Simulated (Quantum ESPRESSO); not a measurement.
**Collinear magnetic orders of RbFeF3 with Quantum ESPRESSO**

Does RbFeF3 prefer parallel or opposed moments, or none?

Program: Quantum ESPRESSO 7.5. Level of theory: PBEsol; plane waves with GBRV 1.5 PBEsol potentials, no spin-orbit coupling. Results are calculated unless marked as measured.

Most raw output is cut from this account.

## (1) The structure

It takes space group Pm-3m (No. 221, cubic). Conventional cell: a = 4.221 Å, b = 4.221 Å, c = 4.221 Å, α = 90.00°, β = 90.00°, γ = 90.00°. Nearest to Rb lie 12 F at 2.98 Å. Fe has 6 F at 2.11 Å nearest. F has 2 Fe at 2.11 Å and 4 Rb at 2.98 Å nearest. Farther neighbours and most contacts between anions are not listed.

The cell comes from Materials Project 2023-11-01, a database of computed structures, and need not be the stable phase.

## (2) Run 1 (ferro +)

The signs are those of the starting moments on the seeded atoms, the atoms that are given a moment.

pw.in reads:

```
&CONTROL
  calculation = 'scf'
  prefix = 'pwscf'
  outdir = './tmp'
  pseudo_dir = './pseudo'
  disk_io = 'nowf'
/
&SYSTEM
  ibrav = 0
  nat = 5
  ntyp = 3
  ecutwfc = 40
  ecutrho = 280
  nbnd = 34
  occupations = 'smearing'
  smearing = 'fd'
  degauss = 0.00367493
  nspin = 2
  starting_magnetization(1) = 0
  starting_magnetization(2) = 0.25
  starting_magnetization(3) = 0
/
&ELECTRONS
  conv_thr = 1d-08
  electron_maxstep = 150
  mixing_beta = 0.3
/
ATOMIC_SPECIES
Rb     85.4678 rb_pbesol_v1.uspp.F.UPF
Fe     55.8450 fe_pbesol_v1.5.uspp.F.UPF
F      18.9984 f_pbesol_v1.4.uspp.F.UPF
CELL_PARAMETERS angstrom
   4.2206950000    0.0000000000    0.0000000000
   0.0000000000    4.2206950000    0.0000000000
   0.0000000000    0.0000000000    4.2206950000
ATOMIC_POSITIONS crystal
Rb      0.0000000000    0.0000000000    0.0000000000
Fe      0.5000000000    0.5000000000    0.5000000000
F       0.0000000000    0.5000000000    0.5000000000
F       0.5000000000    0.0000000000    0.5000000000
F       0.5000000000    0.5000000000    0.0000000000
K_POINTS automatic
6 6 6 0 0 0
```

Run with:

```sh
OMP_NUM_THREADS=1 mpirun -n 4 pw.x -nk 4 -in pw.in > pw.out
```

Elapsed: 12 s, on 4 MPI ranks of Intel Xeon Platinum 8488C (Sapphire Rapids), shared host; peak memory 0.48 GiB; 48 s of CPU time.

Spin moment in the atom's sphere by atom:

| atom | spin moment in the atom's sphere (μB) |
| --- | --- |
| Rb1 | 0.00 |
| Fe2 | 3.45 |
| F3 | 0.09 |
| F4 | 0.09 |
| F5 | 0.09 |

Numbers from this step:

```yaml
smearing_term_ts: 0.03799 eV
magnetization: 4 μB
absolute_magnetization: 4.022 μB
final_state: ferromagnetic
```

## (3) Run 2, typed as antiferro q=(1/2,1/2,1/2) +−

This order needs a doubled cell of 10 atoms. The wavevector q is in fractions of the reciprocal vectors of the crystal's primitive cell, as the cells of these inputs are built from it; moments change sign between cells as cos(2π q·R).

pw.in reads:

```
&CONTROL
  calculation = 'scf'
  prefix = 'pwscf'
  outdir = './tmp'
  pseudo_dir = './pseudo'
  disk_io = 'nowf'
/
&SYSTEM
  ibrav = 0
  nat = 10
  ntyp = 4
  ecutwfc = 40
  ecutrho = 280
  nbnd = 60
  occupations = 'smearing'
  smearing = 'fd'
  degauss = 0.00367493
  nspin = 2
  starting_magnetization(1) = 0
  starting_magnetization(2) = 0.25
  starting_magnetization(3) = -0.25
  starting_magnetization(4) = 0
/
&ELECTRONS
  conv_thr = 2d-08
  electron_maxstep = 150
  mixing_beta = 0.3
/
ATOMIC_SPECIES
Rb     85.4678 rb_pbesol_v1.uspp.F.UPF
Fe1    55.8450 fe_pbesol_v1.5.uspp.F.UPF
Fe2    55.8450 fe_pbesol_v1.5.uspp.F.UPF
F      18.9984 f_pbesol_v1.4.uspp.F.UPF
CELL_PARAMETERS angstrom
   8.4413900000    0.0000000000    0.0000000000
   4.2206950000    4.2206950000    0.0000000000
   4.2206950000    0.0000000000    4.2206950000
ATOMIC_POSITIONS crystal
Rb      0.0000000000    0.0000000000    0.0000000000
Rb      0.5000000000    0.0000000000    0.0000000000
Fe1     0.7500000000    0.5000000000    0.5000000000
Fe2     0.2500000000    0.5000000000    0.5000000000
F       0.5000000000    0.5000000000    0.5000000000
F       0.0000000000    0.5000000000    0.5000000000
F       0.0000000000    0.0000000000    0.5000000000
F       0.5000000000    0.0000000000    0.5000000000
F       0.0000000000    0.5000000000    0.0000000000
F       0.5000000000    0.5000000000    0.0000000000
K_POINTS automatic
3 6 6 0 0 0
```

It took 46 s on 4 MPI ranks; peak memory 0.9 GiB.

Spin moment in the atom's sphere by atom:

| atom | spin moment in the atom's sphere (μB) |
| --- | --- |
| Rb1 | 0.00 |
| Rb2 | 0.00 |
| Fe3 | 3.37 |
| Fe4 | -3.37 |
| F5 | 0.00 |
| F6 | 0.00 |
| F7 | 0.00 |
| F8 | 0.00 |
| F9 | 0.00 |
| F10 | 0.00 |

This step gave:

| Quantity | Value |
| --- | --- |
| smearing term TS | 0.1892 eV |
| magnetization | 0 μB |
| absolute magnetization | 7.486 μB |
| final state | antiferromagnetic |

## (4) Run 3, typed as antiferro q=(0,0,1/2) +−

The cell is doubled to 10 atoms to hold this order.

pw.in reads:

```
&CONTROL
  calculation = 'scf'
  prefix = 'pwscf'
  outdir = './tmp'
  pseudo_dir = './pseudo'
  disk_io = 'nowf'
/
&SYSTEM
  ibrav = 0
  nat = 10
  ntyp = 4
  ecutwfc = 40
  ecutrho = 280
  nbnd = 60
  occupations = 'smearing'
  smearing = 'fd'
  degauss = 0.00367493
  nspin = 2
  starting_magnetization(1) = 0
  starting_magnetization(2) = 0.25
  starting_magnetization(3) = -0.25
  starting_magnetization(4) = 0
/
&ELECTRONS
  conv_thr = 2d-08
  electron_maxstep = 150
  mixing_beta = 0.3
/
ATOMIC_SPECIES
Rb     85.4678 rb_pbesol_v1.uspp.F.UPF
Fe1    55.8450 fe_pbesol_v1.5.uspp.F.UPF
Fe2    55.8450 fe_pbesol_v1.5.uspp.F.UPF
F      18.9984 f_pbesol_v1.4.uspp.F.UPF
CELL_PARAMETERS angstrom
   4.2206950000    0.0000000000    0.0000000000
   0.0000000000    4.2206950000    0.0000000000
   0.0000000000    0.0000000000    8.4413900000
ATOMIC_POSITIONS crystal
Rb      0.0000000000    0.0000000000    0.0000000000
Rb      0.0000000000    0.0000000000    0.5000000000
Fe1     0.5000000000    0.5000000000    0.2500000000
Fe2     0.5000000000    0.5000000000    0.7500000000
F       0.0000000000    0.5000000000    0.2500000000
F       0.0000000000    0.5000000000    0.7500000000
F       0.5000000000    0.0000000000    0.2500000000
F       0.5000000000    0.0000000000    0.7500000000
F       0.5000000000    0.5000000000    0.0000000000
F       0.5000000000    0.5000000000    0.5000000000
K_POINTS automatic
6 6 3 0 0 0
```

It took 52 s on 4 MPI ranks; peak memory 0.84 GiB; 3.5 min of CPU time.

Spin moment in the atom's sphere by atom:

| atom | spin moment in the atom's sphere (μB) |
| --- | --- |
| Rb1 | 0.00 |
| Rb2 | 0.00 |
| Fe3 | 3.42 |
| Fe4 | -3.42 |
| F5 | 0.09 |
| F6 | -0.09 |
| F7 | 0.09 |
| F8 | -0.09 |
| F9 | 0.00 |
| F10 | 0.00 |

This step gave:

```
smearing term TS       : 0.09489 eV
magnetization          : 0 μB
absolute magnetization : 7.853 μB
final state            : antiferromagnetic
```

## (5) Start 4: no spin polarisation

pw.in reads:

```
&CONTROL
  calculation = 'scf'
  prefix = 'pwscf'
  outdir = './tmp'
  pseudo_dir = './pseudo'
  disk_io = 'nowf'
/
&SYSTEM
  ibrav = 0
  nat = 5
  ntyp = 3
  ecutwfc = 40
  ecutrho = 280
  nbnd = 32
  occupations = 'smearing'
  smearing = 'fd'
  degauss = 0.00367493
/
&ELECTRONS
  conv_thr = 1d-08
  electron_maxstep = 150
  mixing_beta = 0.3
/
ATOMIC_SPECIES
Rb     85.4678 rb_pbesol_v1.uspp.F.UPF
Fe     55.8450 fe_pbesol_v1.5.uspp.F.UPF
F      18.9984 f_pbesol_v1.4.uspp.F.UPF
CELL_PARAMETERS angstrom
   4.2206950000    0.0000000000    0.0000000000
   0.0000000000    4.2206950000    0.0000000000
   0.0000000000    0.0000000000    4.2206950000
ATOMIC_POSITIONS crystal
Rb      0.0000000000    0.0000000000    0.0000000000
Fe      0.5000000000    0.5000000000    0.5000000000
F       0.0000000000    0.5000000000    0.5000000000
F       0.5000000000    0.0000000000    0.5000000000
F       0.5000000000    0.5000000000    0.0000000000
K_POINTS automatic
6 6 6 0 0 0
```

It took 7.1 s on 4 MPI ranks; peak memory 0.42 GiB.

Numbers from this step:

```
smearing term TS : 0.08129 eV
final state      : non-magnetic (no spin polarisation)
```

## (6) Ranking

An order is kept where moments of 0.15 μB or more survive with the typed signs; meshes match where a doubled cell samples the same k points as the first cell.

Orders:

| start | final state | typed order kept | energy over the lowest (meV a seeded atom) | largest site moment (μB) | net moment (μB a cell of the first run) | mesh matched | CPU time (s) |
| --- | --- | --- | --- | --- | --- | --- | --- |
| ferro + | ferromagnetic | yes | 0 | 3.448 | 4 | yes | 48.48 |
| antiferro q=(1/2,1/2,1/2) +- | antiferromagnetic | yes | 35.12 | 3.375 | 0 | yes | 184.2 |
| antiferro q=(0,0,1/2) +- | antiferromagnetic | yes | 2.517 | 3.423 | 0 | yes | 208.6 |
| no spin polarisation | non-magnetic | - | 2003 | 0 | 0 | yes | 27.43 |

## (7) A Heisenberg model

E = −Σ J e·e over ordered pairs of unit vectors, so each pair counts twice. As many shells are taken as there are differences of energy, so the couplings are solved for and no residual tests the model; further shells are folded in, and shells whose pairs keep their relative signs in all orders cancel and are not probed. Couplings from the energies:

| pair | distance (Å) | neighbours an atom | J (meV) |
| --- | --- | --- | --- |
| Fe-Fe | 4.221 | 6 | 2.927 |
| Fe-Fe | 5.969 | 12 | -0.5743 |

## (8) The lowest state again, with its states saved

Edit pw.in of step 5 so:

```diff
@@ -5,3 +5,3 @@
   pseudo_dir = './pseudo'
-  disk_io = 'nowf'
+  disk_io = 'low'
 /
@@ -9,2 +9,3 @@
   ibrav = 0
+  celldm(1) = 8
   nat = 5
@@ -13,3 +14,3 @@
   ecutrho = 280
-  nbnd = 32
+  nbnd = 38
   occupations = 'smearing'
@@ -17,2 +18,6 @@
   degauss = 0.00367493
+  nspin = 2
+  starting_magnetization(1) = 0
+  starting_magnetization(2) = 0.25
+  starting_magnetization(3) = 0
 /
@@ -27,6 +32,6 @@
 F      18.9984 f_pbesol_v1.4.uspp.F.UPF
-CELL_PARAMETERS angstrom
-   4.2206950000    0.0000000000    0.0000000000
-   0.0000000000    4.2206950000    0.0000000000
-   0.0000000000    0.0000000000    4.2206950000
+CELL_PARAMETERS alat
+   0.9969947006972    0.0000000000000    0.0000000000000
+   0.0000000000000    0.9969947006972    0.0000000000000
+   0.0000000000000    0.0000000000000    0.9969947006972
 ATOMIC_POSITIONS crystal
```

It took 13 s on 4 MPI ranks; peak memory 0.49 GiB; 51 s of CPU time.

This step gave:

- smearing term TS: 0.03799 eV
- magnetization: 4 μB
- absolute magnetization: 4.022 μB
- final state: ferromagnetic
- largest moment: 3.448 μB

## (9) Projections on atomic orbitals

projwfc.x projects the saved states on orthogonalised atomic orbitals of the pseudopotential files.

The job ended after 1.7 s (4 MPI ranks; peak memory 0.08 GiB).

| atom | moment in the sphere (μB) | Löwdin moment (μB) | Löwdin charge (e) |
| --- | --- | --- | --- |
| Rb1 | -0.002 | -0.005 | 8.756 |
| Fe2 | 3.448 | 3.781 | 15.227 |
| F3 | 0.086 | 0.078 | 7.304 |
| F4 | 0.086 | 0.078 | 7.304 |
| F5 | 0.086 | 0.078 | 7.304 |

## (10) Outcome

- lowest state found: ferromagnetic (from ferro +)
- largest site moment: 3.45 μB
- next state with moments: antiferromagnetic, 2.52 meV a seeded atom higher
- state without moments: 2003 meV a seeded atom higher
- J of the weightiest shell (Fe-Fe, 4.22 Å; E = −Σ J e·e, ordered pairs): 2.93 meV

The two lowest states lie so close that the mesh, the smearing, the functional or spin–orbit coupling could swap them. Forming the moments gains more than four times the spread of the orders, as local moments do. The smearing terms TS of the orders run from 38 to 95 meV a seeded atom, so the differences would change at a smaller width: an order with a larger TS is lowered more by the smearing. The largest moment changes by 2.1 % between the kept orders, as for well localised moments. The largest moment reads 3.45 μB in the sphere and 3.78 μB by Löwdin projection; a site moment hangs on how space is shared out. Only these 4 starts were compared; other wavevectors, canted and longer-period orders were not. No Hubbard term acts here. In such compounds local and semilocal functionals without one often delocalise the d electrons, and can shrink or lose moments and miss the size, sign and order of the couplings. The smearing term is large for its width, so states at the Fermi level are partly filled: at this level the cell is a metal or has a gap of a few widths at most.

[Logs and program files are shortened in this print: banners, set-up blocks, solver, clock and traceback lines can be left out without a mark of their own.]

[Logs are printed without paths, hosts, clocks, repeated set-up lines and the standing remarks that a program may print on its own settings, such as how far it seeks lower states.]

[Hosts, paths, dates, database ids (printed as entryN), source tags and the programs' standing remarks are cut or masked in the printed files.]

[Where a cell is said to come from a database of computed structures, the database is the Materials Project.]
